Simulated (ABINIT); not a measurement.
An input for ABINIT 10.8.3 (WO3 (Pm-3m)):

```
acell 3*1.0 Angstrom
rprim 
  3.806204750000 0.000000000000 0.000000000000
  0.000000000000 3.806204750000 0.000000000000
  0.000000000000 0.000000000000 3.806204750000
ntypat 2
znucl 74 8
natom 4
typat 1 2 2 2
xred 
  0.000000000000 0.000000000000 0.000000000000
  0.000000000000 0.000000000000 0.500000000000
  0.000000000000 0.500000000000 0.000000000000
  0.500000000000 0.000000000000 0.000000000000
pp_dirpath "pseudos"
pseudos "W.upf, O.upf"
ecut 36
ngkpt 4 4 4
nshiftk 1
shiftk 0 0 0
kptopt 1
chksymbreak 0
istwfk *1
occopt 1
irdwfk 1
optdriver 4
nband 57
gwcalctyp 0
ecutsigx 36
symsigma 1
nkptgw 4
kptgw 
  0.5000000000 0.5000000000 0.5000000000
  0.0000000000 0.0000000000 0.0000000000
  0.5000000000 0.0000000000 0.0000000000
  0.5000000000 0.5000000000 0.0000000000
bdgw 
  14 19
  14 19
  15 19
  14 18
ecuteps 14.35
irdscr 1
ppmodel 1
indata_prefix "in"
outdata_prefix "out"
tmpdata_prefix "tmp"
```

```sh
OMP_NUM_THREADS=1 mpirun -n 4 abinit run.abi > log
```

Question: How long will it take on 4 MPI ranks of Arm Neoverse V1, shared host, and how much memory?

It took 3.2 min; on shared hardware allow 95 s to 6.3 min. Peak host memory was 3.0 GiB.

[Paths, hosts, dates, memory and timing lines, banners, echoed tables and standing remarks are left out of the program output.]

[Logs are printed without paths, hosts, clocks, repeated set-up lines and the standing remarks that a program may print on its own settings, such as how far it seeks lower states.]

[Runs of the session that timed out or met a known fault of the program may be left out.]

[Hosts, paths, dates, database ids (printed as entryN), source tags and the programs' standing remarks are cut or masked in the printed files.]

[G0W0 gaps are taken among the corrected bands and points alone; a level outside them can change the order at an edge.]

[Where the unnamed code stands beside ABINIT at settings called matched, ABINIT's density can come from a denser mesh and the files from another edition; pairs whose starting gaps differed by over 0.03 eV were left out, so agreement reads better than it is.]
